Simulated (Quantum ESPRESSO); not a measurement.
**TiSe2: the choice of smearing**

Two starts of TiSe2 are run at each rung of the smearing.

Main program and level: Quantum ESPRESSO 7.5; PBEsol with U = 3 eV on Ti d (ortho-atomic projectors); plane waves with GBRV 1.5 PBEsol potentials, no spin-orbit coupling (settings of the first rung).

**1. The structure**

It takes space group P-3m1 (No. 164, trigonal). Conventional cell: a = 3.536 Å, b = 3.536 Å, c = 6.004 Å, α = 90.00°, β = 90.00°, γ = 120.00°. Nearest to Ti lie 6 Se at 2.55 Å. Nearest to Se lie 3 Ti at 2.55 Å. Farther neighbours and most contacts between anions are not listed.

The cell comes from the Crystallography Open Database.

**2. Rung 1, start ferro +**

Input file pw.in:

```
&CONTROL
  calculation = 'scf'
  prefix = 'pwscf'
  outdir = './tmp'
  pseudo_dir = './pseudo'
  disk_io = 'nowf'
  tprnfor = .true.
  tstress = .true.
/
&SYSTEM
  ibrav = 0
  nat = 3
  ntyp = 2
  ecutwfc = 40
  ecutrho = 280
  nbnd = 20
  occupations = 'smearing'
  smearing = 'fd'
  degauss = 0.02204959
  nspin = 2
  starting_magnetization(1) = 0.0833
  starting_magnetization(2) = 0
/
&ELECTRONS
  conv_thr = 6d-09
  electron_maxstep = 150
  mixing_beta = 0.3
/
ATOMIC_SPECIES
Ti     47.8670 ti_pbesol_v1.4.uspp.F.UPF
Se     78.9710 se_pbesol_v1.uspp.F.UPF
CELL_PARAMETERS bohr
   6.6820715767    0.0000000000    0.0000000000
  -3.3410357883    5.7868437353    0.0000000000
   0.0000000000    0.0000000000   11.3459156523
ATOMIC_POSITIONS crystal
Ti      0.0000000000    0.0000000000    0.0000000000
Se      0.3333333333    0.6666666667    0.2552000000
Se      0.6666666667    0.3333333333    0.7448000000
K_POINTS automatic
8 8 4 0 0 0
HUBBARD {ortho-atomic}
U Ti-3d 3.0000
```

The run is started by

```console
> OMP_NUM_THREADS=1 mpirun -n 2 pw.x -nk 2 -in pw.in > pw.out
```

The log of the run:

```text
Program PWSCF v.7.5 starts

     Message from routine setup:
     using ibrav=0 with symmetry is DISCOURAGED, use correct ibrav instead

     K-points division:     npool     =       2
     Subspace diagonalization in iterative solution of the eigenvalue problem:

     bravais-lattice index     =            0
     lattice parameter (alat)  =       6.6821  a.u.
     unit-cell volume          =     438.7250 (a.u.)^3
     number of atoms/cell      =            3
     number of atomic types    =            2
     number of electrons       =        24.00
     number of Kohn-Sham states=           20
     kinetic-energy cutoff     =      40.0000  Ry
     charge density cutoff     =     280.0000  Ry
     scf convergence threshold =      6.0E-09
     mixing beta               =       0.3000
     number of iterations used =            8  plain     mixing
     Exchange-correlation= SLA  PW   PSX  PSC
                           (   1   4  10   8   0   0   0)
     Hubbard projectors: ortho-atomic
     Hubbard parameters of DFT+U (Dudarev formulation) in eV:
     U(Ti-3d) =  3.0000

     Internal variables: lda_plus_u =T, lda_plus_u_kind = 0

     Internal variables: orbital_resolved =F, hub_pot_fix =F, apply_U = F

     celldm(1)=   6.682072  celldm(2)=   0.000000  celldm(3)=   0.000000
     celldm(4)=   0.000000  celldm(5)=   0.000000  celldm(6)=   0.000000

     crystal axes: (cart. coord. in units of alat)
               a(1) = (   1.000000   0.000000   0.000000 )
               a(2) = (  -0.500000   0.866025   0.000000 )
               a(3) = (   0.000000   0.000000   1.697964 )

     reciprocal axes: (cart. coord. in units 2 pi/alat)
               b(1) = (  1.000000  0.577350 -0.000000 )
               b(2) = (  0.000000  1.154701  0.000000 )
               b(3) = (  0.000000 -0.000000  0.588941 )

     PseudoPot. # 1 for Ti read from file:
     ti_pbesol_v1.4.uspp.F.UPF
     Pseudo is Ultrasoft + core correction, Zval = 12.0

     PseudoPot. # 2 for Se read from file:
     se_pbesol_v1.uspp.F.UPF
     Pseudo is Ultrasoft + core correction, Zval =  6.0

     atomic species   valence    mass     pseudopotential
     Ti               12.00    47.86700     Ti( 1.00)
     Se                6.00    78.97100     Se( 1.00)

     Starting magnetic structure
     atomic species   magnetization
     Ti              0.083
     Se              0.000

     12 Sym. Ops., with inversion, found

   Cartesian axes

     site n.     atom                  positions (alat units)
         1        Ti     tau(   1) = (   0.0000000   0.0000000   0.0000000  )
         2        Se     tau(   2) = (  -0.0000000   0.5773503   0.4333204  )
         3        Se     tau(   3) = (   0.5000000   0.2886751   1.2646434  )

     number of k points=    35  Fermi-Dirac smearing, width (Ry)=  0.0220
                       cart. coord. in units 2pi/alat
        k(    1) = (   0.0000000   0.0000000   0.0000000), wk =   0.0039062
        k(    2) = (   0.0000000   0.0000000   0.1472352), wk =   0.0078125
        k(    3) = (   0.0000000   0.0000000  -0.2944704), wk =   0.0039062
        k(    4) = (   0.0000000   0.1443376   0.0000000), wk =   0.0234375
        k(    5) = (   0.0000000   0.1443376   0.1472352), wk =   0.0234375
        [... 30 further k-points ...]

     Dense  grid:    34615 G-vectors     FFT dimensions: (  36,  36,  64)

     Smooth grid:    15087 G-vectors     FFT dimensions: (  27,  27,  45)

     Check: negative core charge=   -0.000002
     Generating pointlists ...
     new r_m :   0.2978 (alat units)  1.9897 (a.u.) for type    1
     new r_m :   0.2978 (alat units)  1.9897 (a.u.) for type    2

     Initial potential from superposition of free atoms

     starting charge      22.9998, renormalised to      24.0000

     negative rho (up, down):  6.259E-04 5.287E-04

     STARTING HUBBARD OCCUPATIONS:

     =================== HUBBARD OCCUPATIONS ===================
     ------------------------ ATOM    1 ------------------------
     Tr[ns(  1)] (up, down, total) =   1.00000  0.00000  1.00000
     Atomic magnetic moment for atom   1 =   1.00000
     [... lines left out ...]
     Number of occupied Hubbard levels =    1.0000

     Atomic wfc used for Hubbard projectors are orthogonalized

     Starting wfcs are   18 randomized atomic wfcs +    2 random wfcs

     Self-consistent Calculation

     iteration #  1     ecut=    40.00 Ry     beta= 0.30
     Davidson diagonalization with overlap
     ethr =  1.00E-02,  avg # of iterations =  4.9

     =================== HUBBARD OCCUPATIONS ===================
     ------------------------ ATOM    1 ------------------------
     Tr[ns(  1)] (up, down, total) =   1.23350  0.80092  2.03443
     Atomic magnetic moment for atom   1 =   0.43258
     [... lines left out ...]
     Number of occupied Hubbard levels =    2.0344

     Threshold (ethr) on eigenvalues was too large:
     Diagonalizing with lowered threshold

     Davidson diagonalization with overlap
     ethr =  8.95E-04,  avg # of iterations =  1.3

     negative rho (up, down):  5.836E-04 5.645E-04

     total energy              =    -205.79632544 Ry
     estimated scf accuracy    <       0.23164641 Ry

     total magnetization       =     0.20 Bohr mag/cell
     absolute magnetization    =     0.61 Bohr mag/cell

     iteration #  2     ecut=    40.00 Ry     beta= 0.30
     Davidson diagonalization with overlap
     ethr =  9.65E-04,  avg # of iterations =  2.0

     negative rho (up, down):  5.128E-04 5.594E-04

     total energy              =    -205.81344812 Ry
     estimated scf accuracy    <       0.04802579 Ry

     total magnetization       =     0.22 Bohr mag/cell
     absolute magnetization    =     0.57 Bohr mag/cell

     [... further iterations left out ...]

     iteration # 14     ecut=    40.00 Ry     beta= 0.30
     Davidson diagonalization with overlap
     ethr =  4.52E-10,  avg # of iterations =  7.3

     negative rho (up, down):  4.746E-04 4.745E-04

     total energy              =    -205.82685714 Ry
     estimated scf accuracy    <       0.00000001 Ry

     total magnetization       =    -0.00 Bohr mag/cell
     absolute magnetization    =     0.00 Bohr mag/cell

     iteration # 15     ecut=    40.00 Ry     beta= 0.30
     Davidson diagonalization with overlap
     ethr =  4.42E-11,  avg # of iterations =  3.1

     negative rho (up, down):  4.746E-04 4.746E-04

     Magnetic moment per site  (integrated on atomic sphere of radius R)
     atom   1 (R=0.298)  charge=  9.8036  magn= -0.0000
     atom   2 (R=0.298)  charge=  3.9002  magn=  0.0000
     atom   3 (R=0.298)  charge=  3.9002  magn=  0.0000

     End of self-consistent calculation

     =================== HUBBARD OCCUPATIONS ===================
     ------------------------ ATOM    1 ------------------------
     Tr[ns(  1)] (up, down, total) =   1.13503  1.13505  2.27008
     Atomic magnetic moment for atom   1 =  -0.00002
     [... lines left out ...]
     Number of occupied Hubbard levels =    2.2701

     [... lines left out ...]
     the Fermi energy is     7.9597 ev

!    total energy              =    -205.82685716 Ry
     estimated scf accuracy    <          4.6E-09 Ry
     smearing contrib. (-TS)   =      -0.02242013 Ry
     internal energy E=F+TS    =    -205.80443703 Ry

     The total energy is F=E-TS. E is the sum of the following terms:
     one-electron contribution =     -77.59917626 Ry
     hartree contribution      =      46.81422061 Ry
     xc contribution           =     -76.68052816 Ry
     ewald contribution        =     -98.52072960 Ry
     Hubbard energy            =       0.18177639 Ry

     total magnetization       =     0.00 Bohr mag/cell
     absolute magnetization    =     0.00 Bohr mag/cell

     convergence has been achieved in  15 iterations

     negative rho (up, down):  4.746E-04 4.746E-04

     Forces acting on atoms (cartesian axes, Ry/au):

     atom    1 type  1   force =     0.00000000   -0.00000000    0.00000000
     atom    2 type  2   force =    -0.00000000   -0.00000000    0.00211288
     atom    3 type  2   force =     0.00000000    0.00000000   -0.00211288

     Total force =     0.002988     Total SCF correction =     0.000018

     Computing stress (Cartesian axis) and pressure

     negative rho (up, down):  4.746E-04 4.746E-04
          total   stress  (Ry/bohr**3)                   (kbar)     P=        3.89
   0.00002308  -0.00000000   0.00000000            3.39       -0.00        0.00
  -0.00000000   0.00002308   0.00000000           -0.00        3.39        0.00
   0.00000000   0.00000000   0.00003325            0.00        0.00        4.89

=------------------------------------------------------------------------------=
   JOB DONE.
=------------------------------------------------------------------------------=
```

It took 58 s on 2 MPI ranks of Intel Xeon Platinum 8259CL at 2.50GHz (Skylake/Cascade Lake), shared host; peak memory 0.31 GiB.

The spin moment in the atom's sphere vanishes on all atoms.

Numbers from this step:

```
magnetization : 0 μB
final state   : non-magnetic
```

**3. Rung 1, start antiferro q=(0,1/2,1/2) +-**

The wavevector q is in fractions of the reciprocal vectors of the crystal's primitive cell, as the cells of these inputs are built from it; moments change sign between cells as cos(2π q·R).

Input file pw.in:

```
&CONTROL
  calculation = 'scf'
  prefix = 'pwscf'
  outdir = './tmp'
  pseudo_dir = './pseudo'
  disk_io = 'nowf'
  tprnfor = .true.
  tstress = .true.
/
&SYSTEM
  ibrav = 0
  nat = 6
  ntyp = 3
  ecutwfc = 40
  ecutrho = 280
  nbnd = 34
  occupations = 'smearing'
  smearing = 'fd'
  degauss = 0.02204959
  nspin = 2
  starting_magnetization(1) = 0.0833
  starting_magnetization(2) = -0.0833
  starting_magnetization(3) = 0
/
&ELECTRONS
  conv_thr = 1.2d-08
  electron_maxstep = 150
  mixing_beta = 0.3
/
ATOMIC_SPECIES
Ti1    47.8670 ti_pbesol_v1.4.uspp.F.UPF
Ti2    47.8670 ti_pbesol_v1.4.uspp.F.UPF
Se     78.9710 se_pbesol_v1.uspp.F.UPF
CELL_PARAMETERS bohr
   6.6820715767    0.0000000000    0.0000000000
  -6.6820715767   11.5736874707    0.0000000000
  -3.3410357883    5.7868437353   11.3459156523
ATOMIC_POSITIONS crystal
Ti1     0.0000000000    0.0000000000    0.0000000000
Ti2     0.0000000000    0.5000000000    0.0000000000
Se      0.3333333333    0.2057333334    0.2552000000
Se      0.3333333333    0.7057333334    0.2552000000
Se      0.6666666667    0.7942666666    0.7448000000
Se      0.6666666667    0.2942666666    0.7448000000
K_POINTS automatic
8 4 4 0 0 0
HUBBARD {ortho-atomic}
U Ti1-3d 3.0000
U Ti2-3d 3.0000
```

The log of the run:

```text
     [... lines left out ...]
Program PWSCF v.7.5 starts
     [... lines left out ...]
     number of atoms/cell      =            6
     [... lines left out ...]
     number of electrons       =        48.00
     number of Kohn-Sham states=           34
     kinetic-energy cutoff     =      40.0000  Ry
     charge density cutoff     =     280.0000  Ry
     scf convergence threshold =      1.2E-08
     [... lines left out ...]
      4 Sym. Ops., with inversion, found
     [... lines left out ...]
     number of k points=    56  Fermi-Dirac smearing, width (Ry)=  0.0220
     [... lines left out ...]
     iteration # 16     ecut=    40.00 Ry     beta= 0.30
     [... lines left out ...]
     Magnetic moment per site  (integrated on atomic sphere of radius R)
     atom   1 (R=0.298)  charge=  9.8034  magn= -0.0001
     atom   2 (R=0.298)  charge=  9.8034  magn=  0.0001
     atom   3 (R=0.298)  charge=  3.9006  magn= -0.0000
     atom   4 (R=0.298)  charge=  3.9006  magn=  0.0000
     atom   5 (R=0.298)  charge=  3.9006  magn= -0.0000
     atom   6 (R=0.298)  charge=  3.9006  magn=  0.0000
     [... lines left out ...]
     Tr[ns(  1)] (up, down, total) =   1.13489  1.13500  2.26989
     [... lines left out ...]
     Tr[ns(  2)] (up, down, total) =   1.13500  1.13488  2.26988
     [... lines left out ...]
     the Fermi energy is     7.9579 ev
!    total energy              =    -411.65361385 Ry
     estimated scf accuracy    <          6.1E-09 Ry
     smearing contrib. (-TS)   =      -0.04499958 Ry
     [... lines left out ...]
     total magnetization       =     0.00 Bohr mag/cell
     absolute magnetization    =     0.00 Bohr mag/cell
     convergence has been achieved in  16 iterations
     [... lines left out ...]
     Total force =     0.004293     Total SCF correction =     0.000055
     [... lines left out ...]
          total   stress  (Ry/bohr**3)                   (kbar)     P=        3.97
     [... lines left out ...]
```

Elapsed: 6 min, on 2 MPI ranks; peak memory 0.7 GiB.

Spin moment in the atom's sphere by atom:

```csv
atom,spin moment in the atom's sphere (μB)
Ti1,-0.0001
Ti2,0.0001
Se3,0.0000
Se4,0.0000
Se5,0.0000
Se6,0.0000
```

This step gave:

- magnetization: 0 μB
- final state: non-magnetic

**4. Rung 2, start ferro +**

Input file pw.in:

```
&CONTROL
  calculation = 'scf'
  prefix = 'pwscf'
  outdir = './tmp'
  pseudo_dir = './pseudo'
  disk_io = 'nowf'
  tprnfor = .true.
  tstress = .true.
/
&SYSTEM
  ibrav = 0
  nat = 3
  ntyp = 2
  ecutwfc = 40
  ecutrho = 280
  nbnd = 20
  occupations = 'smearing'
  smearing = 'fd'
  degauss = 0.00734986
  nspin = 2
  starting_magnetization(1) = 0.0833
  starting_magnetization(2) = 0
/
&ELECTRONS
  conv_thr = 6d-09
  electron_maxstep = 150
  mixing_beta = 0.3
/
ATOMIC_SPECIES
Ti     47.8670 ti_pbesol_v1.4.uspp.F.UPF
Se     78.9710 se_pbesol_v1.uspp.F.UPF
CELL_PARAMETERS bohr
   6.6820715767    0.0000000000    0.0000000000
  -3.3410357883    5.7868437353    0.0000000000
   0.0000000000    0.0000000000   11.3459156523
ATOMIC_POSITIONS crystal
Ti      0.0000000000    0.0000000000    0.0000000000
Se      0.3333333333    0.6666666667    0.2552000000
Se      0.6666666667    0.3333333333    0.7448000000
K_POINTS automatic
8 8 4 0 0 0
HUBBARD {ortho-atomic}
U Ti-3d 3.0000
```

The log of the run:

```text
     [... lines left out ...]
Program PWSCF v.7.5 starts
     [... lines left out ...]
     number of atoms/cell      =            3
     [... lines left out ...]
     number of electrons       =        24.00
     number of Kohn-Sham states=           20
     kinetic-energy cutoff     =      40.0000  Ry
     charge density cutoff     =     280.0000  Ry
     scf convergence threshold =      6.0E-09
     [... lines left out ...]
     12 Sym. Ops., with inversion, found
     [... lines left out ...]
     number of k points=    35  Fermi-Dirac smearing, width (Ry)=  0.0073
     [... lines left out ...]
     iteration # 20     ecut=    40.00 Ry     beta= 0.30
     [... lines left out ...]
     Magnetic moment per site  (integrated on atomic sphere of radius R)
     atom   1 (R=0.298)  charge=  9.7932  magn= -0.0000
     atom   2 (R=0.298)  charge=  3.9045  magn= -0.0000
     atom   3 (R=0.298)  charge=  3.9045  magn= -0.0000
     [... lines left out ...]
     Tr[ns(  1)] (up, down, total) =   1.12530  1.12532  2.25062
     [... lines left out ...]
     the Fermi energy is     8.1198 ev
!    total energy              =    -205.81863029 Ry
     estimated scf accuracy    <          2.2E-09 Ry
     smearing contrib. (-TS)   =      -0.00166945 Ry
     [... lines left out ...]
     total magnetization       =    -0.00 Bohr mag/cell
     absolute magnetization    =     0.00 Bohr mag/cell
     convergence has been achieved in  20 iterations
     [... lines left out ...]
     Total force =     0.000291     Total SCF correction =     0.000016
     [... lines left out ...]
          total   stress  (Ry/bohr**3)                   (kbar)     P=        3.07
     [... lines left out ...]
```

It took 65 s on 2 MPI ranks; peak memory 0.31 GiB.

Read from the output:

| Property | Result |
| --- | --- |
| magnetization | 0 μB |
| final state | non-magnetic |
| largest moment | 0 μB |

**5. Rung 2, start antiferro q=(0,1/2,1/2) +-**

Input file pw.in:

```
&CONTROL
  calculation = 'scf'
  prefix = 'pwscf'
  outdir = './tmp'
  pseudo_dir = './pseudo'
  disk_io = 'nowf'
  tprnfor = .true.
  tstress = .true.
/
&SYSTEM
  ibrav = 0
  nat = 6
  ntyp = 3
  ecutwfc = 40
  ecutrho = 280
  nbnd = 34
  occupations = 'smearing'
  smearing = 'fd'
  degauss = 0.00734986
  nspin = 2
  starting_magnetization(1) = 0.0833
  starting_magnetization(2) = -0.0833
  starting_magnetization(3) = 0
/
&ELECTRONS
  conv_thr = 1.2d-08
  electron_maxstep = 150
  mixing_beta = 0.3
/
ATOMIC_SPECIES
Ti1    47.8670 ti_pbesol_v1.4.uspp.F.UPF
Ti2    47.8670 ti_pbesol_v1.4.uspp.F.UPF
Se     78.9710 se_pbesol_v1.uspp.F.UPF
CELL_PARAMETERS bohr
   6.6820715767    0.0000000000    0.0000000000
  -6.6820715767   11.5736874707    0.0000000000
  -3.3410357883    5.7868437353   11.3459156523
ATOMIC_POSITIONS crystal
Ti1     0.0000000000    0.0000000000    0.0000000000
Ti2     0.0000000000    0.5000000000    0.0000000000
Se      0.3333333333    0.2057333334    0.2552000000
Se      0.3333333333    0.7057333334    0.2552000000
Se      0.6666666667    0.7942666666    0.7448000000
Se      0.6666666667    0.2942666666    0.7448000000
K_POINTS automatic
8 4 4 0 0 0
HUBBARD {ortho-atomic}
U Ti1-3d 3.0000
U Ti2-3d 3.0000
```

The log of the run:

```text
     [... lines left out ...]
Program PWSCF v.7.5 starts
     [... lines left out ...]
     number of atoms/cell      =            6
     [... lines left out ...]
     number of electrons       =        48.00
     number of Kohn-Sham states=           34
     kinetic-energy cutoff     =      40.0000  Ry
     charge density cutoff     =     280.0000  Ry
     scf convergence threshold =      1.2E-08
     [... lines left out ...]
      4 Sym. Ops., with inversion, found
     [... lines left out ...]
     number of k points=    56  Fermi-Dirac smearing, width (Ry)=  0.0073
     [... lines left out ...]
     iteration # 17     ecut=    40.00 Ry     beta= 0.30
     [... lines left out ...]
     Magnetic moment per site  (integrated on atomic sphere of radius R)
     atom   1 (R=0.298)  charge=  9.7928  magn= -0.0001
     atom   2 (R=0.298)  charge=  9.7928  magn=  0.0001
     atom   3 (R=0.298)  charge=  3.9049  magn= -0.0000
     atom   4 (R=0.298)  charge=  3.9049  magn=  0.0000
     atom   5 (R=0.298)  charge=  3.9049  magn= -0.0000
     atom   6 (R=0.298)  charge=  3.9049  magn=  0.0000
     [... lines left out ...]
     Tr[ns(  1)] (up, down, total) =   1.12500  1.12510  2.25010
     [... lines left out ...]
     Tr[ns(  2)] (up, down, total) =   1.12513  1.12497  2.25010
     [... lines left out ...]
     the Fermi energy is     8.1103 ev
!    total energy              =    -411.63729894 Ry
     estimated scf accuracy    <          1.8E-09 Ry
     smearing contrib. (-TS)   =      -0.00308890 Ry
     [... lines left out ...]
     total magnetization       =     0.00 Bohr mag/cell
     absolute magnetization    =     0.00 Bohr mag/cell
     convergence has been achieved in  17 iterations
     [... lines left out ...]
     Total force =     0.000571     Total SCF correction =     0.000005
     [... lines left out ...]
          total   stress  (Ry/bohr**3)                   (kbar)     P=        3.11
     [... lines left out ...]
```

Run time: 6.3 min. Hardware: 2 MPI ranks; peak memory 0.7 GiB.

This step gave:

```yaml
magnetization: 0 μB
final_state: non-magnetic
largest_moment: 0 μB
```

[end of part 1 of 3]

[Logs and program files are shortened in this print: banners, set-up blocks, solver, clock and traceback lines can be left out without a mark of their own.]

[Logs are printed without paths, hosts, clocks, repeated set-up lines and the standing remarks that a program may print on its own settings, such as how far it seeks lower states.]

[Hosts, paths, dates, database ids (printed as entryN), source tags and the programs' standing remarks are cut or masked in the printed files.]

[Where a cell is said to come from a database of computed structures, the database is the Materials Project.]
